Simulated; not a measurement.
# Be3N2 (P6_3/mmc): V_Be (site 1), q = −2, part 2 of 2

One charge state (−2) of a vacancy in Be3N2 (P6_3/mmc), run in a cell of 120 host atoms with 1 Be taken out.

Plane-wave PAW DFT, PBEsol; relaxation and single points of a defect supercell at fixed charge in a uniform background.

So far: Set-up; Relaxing the atoms, PBEsol.

**3. Single point**

Level of this step: plane-wave PAW DFT, PBEsol; single point of a charged defect supercell on the structure relaxed with PBEsol.

The relaxed structure is kept and the sampling changed to a 2×2×2 shifted mesh. This run also reports how far each state near the gap is spread.

The sampling is now a 2×2×2 shifted mesh.

qm2.point/input.yaml reads:

```yaml
crystal:
  checkpoint: "../qm2.relax.run"
  host: checkpoint
total_charge: -2
basis:
  ecutwfc: 420
  xc_grid: 2
hamiltonian:
  xc: pbesol
kpoints:
  mp_grid: { grid: [2, 2, 2], shift: [0.5, 0.5, 0.5] }
scf:
  occupations: { method: fermi_dirac, width: 0.01 }
  max_iter: 60
output:
  forces: true
  eigenvalues: true
  charged_corrections:
    epsilon: [4.54, 4.54, 5.47]
    static_epsilon: [11.71, 11.71, 32.82]
    defect_position: [0.5, 0.666667, 0.578247]
  eigenstates: { localisation: true }
  populations: true
checkpoint:
  read: "../qm2.relax.run"
  write: "../qm2.point.run"
  compress: false
  write_wavefunctions: false
  write_every: 100000
```

The run is started by

```sh
dft run input.yaml --threads 4 --pin off --max-ram 7536MiB --backend cpu --events-out ev --progress --plain --runs-dir out
```

Numbers of over 12 decimals in the logs are rounded to 6 here.

What it wrote:

```text
[...]
crystal.checkpoint: the structure is that of <dir>, a `relax` run, at its step 5: its result, under pbesol at a charge of -2 e; 119 atoms read, 0 with a starting moment; crystal.structure_sha256 for this input is
[...]
Crystal: 119 atoms, lattice volume = 812.349 Å³
Basis set: ecut = 420 eV, 15933 PW (Γ), exchange–correlation on 144×144×144 points (8 copies of the dense FFT grid, shifted against one another)
Bands: 311, of which v1, the nominal top of the filled ones, is band 192 counted from 1 (191 counted from 0)
Symmetry: 1 space group operations
[...]
k-points: 4 of 8 (time reversal used)
[...]
Stability of the state it starts from, as read at its close in the unpolarized treatment: not read negative (Ritz values of 1 − χ₀K, real part plus size of imaginary part, from 1.2 to 1.5, by its mixing steps under no symmetry)
[...]
iter 1 solved again at ethr=1.42e-7 eV; its pass at ethr=3.10e-3 eV (dr2=5.46e-4 eV) is discarded
[...]
SCF iter   6: F=-24695.943071 eV  HF=-24695.943071 eV  |F-HF|=4.58e-10  |Δ(HF+E_count)|=   1.65e-9  Δρ=2.62e-7  dr2=6.31e-10  ethr=1.94e-12  ⟨swp⟩=17.0  Hψ=7109  notcnv=0
SCF 1 converged in 6 iterations: F = -24695.943071 eV  dr2 = 6.31e-10
[...]
SCF converged after 6 iterations
Free energy (F): -24695.943071 eV
[...]
Internal energy: -24695.943071 eV  (E = F + TS)
E sigma→0 (E₀):  -24695.943071 eV
Fermi energy:    9.761287 eV
[...]
--- Forces (eV/Å), atoms counted from 1 ---
  atom   1  Be    -0.00169969    -0.00363157     0.00208839
  atom   2  Be     0.00156279    -0.00366561     0.00235374
  [... 39 atoms left out ...]
  atom  42  Be    -0.00033377    -0.00673019    -0.00047719
  [... 5 atoms left out ...]
  atom  48  Be     0.00315184     0.00089812    -0.00160628
  [... 5 atoms left out ...]
  atom  54  N      0.00775838     0.00439642     0.00002920
  [... 44 atoms left out ...]
  atom  99  Be     0.00131095    -0.00668994     0.00644028
  atom 100  Be    -0.00286268    -0.00747655     0.00749078
  [... 4 atoms left out ...]
  atom 105  Be     0.00048614    -0.00141781    -0.00184602
  atom 106  Be    -0.00031021    -0.00122191    -0.00057004
  [... 4 atoms left out ...]
  atom 111  N     -0.00883040     0.00504324    -0.00207015
  atom 112  N      0.00009231     0.00310911    -0.01427742
  [... 4 atoms left out ...]
  atom 117  N     -0.00030631     0.00437081     0.01030349
  [... 2 atoms left out ...]
  max |Σ_I F_I| component: 2.51e-5 eV/Å
[...]
F Makov-Payne    = n/a  (the rows are of the electrons' constant alone; dft place-levels tells what screens the charge)
[...]
--- Band table (eV) ---
[...]
[... further k-points left out ...]
--- Löwdin populations: 119 sites ---
  site symbol       q [e]
     0     Be      0.5239
     1     Be      0.5239
  [... 39 atoms left out ...]
    41     Be      0.5222
  [... 5 atoms left out ...]
    47     Be      0.5174
  [... 5 atoms left out ...]
    53      N      6.8099
  [... 44 atoms left out ...]
    98     Be      0.5223
    99     Be      0.5222
  [... 4 atoms left out ...]
   104     Be      0.5178
   105     Be      0.5174
  [... 4 atoms left out ...]
   110      N      6.8097
   111      N      6.8096
  [... 4 atoms left out ...]
   116      N      6.9134
  [... 2 atoms left out ...]
  spilling = 0.049005 (of n_electrons = 384.000000)
```

The job ended after 2.3 min (4 threads of Arm Neoverse V1, shared host; peak memory 4.6 GiB; 8.8 min of CPU time).

Under PBEsol at a 2×2×2 shifted mesh the largest force component on this structure is 0.02 eV/Å.

States next to the filling edge at the first k-point, on the run's own zero (eigenstates.tsv). The participation number counts the atoms that a state is spread over, of 119; bands count from 0.

| spin | band | energy (eV) | occupation | participation | largest share on | share |
| --- | --- | --- | --- | --- | --- | --- |
| both | 186 | 7.253 | 2.00 | 55.0 | N117 | 0.05 |
| both | 187 | 7.279 | 2.00 | 59.4 | N114 | 0.03 |
| both | 188 | 7.368 | 2.00 | 42.1 | N117 | 0.10 |
| both | 189 | 7.511 | 2.00 | 14.2 | N117 | 0.23 |
| both | 190 | 7.556 | 2.00 | 15.8 | N117 | 0.22 |
| both | 191 | 7.707 | 2.00 | 27.3 | N117 | 0.15 |
| both | 192 | 12.140 | 0.00 | 91.2 | Be107 | 0.02 |
| both | 193 | 12.222 | 0.00 | 80.8 | Be46 | 0.03 |
| both | 194 | 12.250 | 0.00 | 75.6 | Be13 | 0.03 |
| both | 195 | 12.769 | 0.00 | 87.1 | Be17 | 0.03 |
| both | 196 | 12.805 | 0.00 | 81.0 | Be15 | 0.03 |

Under PBEsol at the first k-point of a 2×2×2 shifted mesh, the highest filled state is spread over 27 of 119 atoms, and the lowest empty one, 4.43 eV above it, is spread over 91 of 119 atoms.

Valence electrons by atom (Löwdin), nearest atoms first, with the excess over far atoms of the same element, which can also hold differences between inequivalent host sites (the log counts sites from 0):

| atom | distance from the centre (Å) | electrons | excess |
| --- | --- | --- | --- |
| N117 | 1.77 | 6.913 | 0.078 |
| N54 | 1.91 | 6.810 | -0.026 |
| N112 | 1.92 | 6.810 | -0.026 |
| N111 | 1.93 | 6.810 | -0.026 |
| Be99 | 2.05 | 0.522 | 0.000 |
| Be42 | 2.05 | 0.522 | 0.000 |
| Be100 | 2.06 | 0.522 | 0.000 |
| Be48 | 2.10 | 0.517 | -0.005 |

From the caveats of place-levels on the PBEsol run of this state at a 2×2×2 shifted mesh, each cut to its opening words:

- charge −2: it parts from the run at its places by a charge that spreads by about 3 Å along one vector (1.5 Å or more is wide), by its potential at epsilon [4.54, 4.54, [...]

**4. Outcome**

| Property | Result |
| --- | --- |
| charge | −2 |
| total moment | none, the run has no spin polarisation |
| energy gained in the first finished relaxation of this state as set up | 4.60 eV, from the randomly displaced start |
| largest displacement from the ideal sites | 0.25 Å |
| atoms nearest to the centre | N 1.77, N 1.91, N 1.92, N 1.93, Be 2.05, Be 2.05, Be 2.06, Be 2.10, Be 2.11 Å |
| highest filled state at the first k-point | spread over 27 of 119 atoms |
| lowest empty state at the first k-point | 4.43 eV above it, spread over 91 of 119 atoms |

**Reading.** At charge −2 the cell relaxes by 4.60 eV from its start (a figure that depends in part on that start) in its first finished relaxation; after the last one (PBEsol) atoms stand up to 0.25 Å from the ideal sites; at the first k-point the highest filled state is spread over 27 of 119 atoms and the lowest empty one lies 4.43 eV above it. place-levels (PBEsol) holds charge −2 at 0 μB, and puts (−1/−2) at 0.24 eV above the valence top, with a gap of 3.25 eV. The energy fell by 4.604 eV from the randomly displaced start; against the sites as typed, Be48 ends farthest off, by 0.25 Å, once the mean shift is taken out. Against a neutral run at the same places, place-levels reads the difference in charge as wide (2.98 Å where it is widest against the cell, wide from 1.47 Å); the carrier so read can be that of either run. Limits: PBEsol makes the gap too small and tends to spread out bound carriers.

[Logs are printed without paths, hosts, clocks, repeated set-up lines and the standing remarks that a program may print on its own settings, such as how far it seeks lower states.]

[Hosts, paths, dates, database ids (printed as entryN), source tags and the programs' standing remarks are cut or masked in the printed files.]

[A defect's name tells the site on which it was built; relaxed atoms can leave that site.]

[For some hosts the program warned that the k-mesh of the response run may be too coarse for force constants and the static dielectric constant; such warnings are not shown here.]
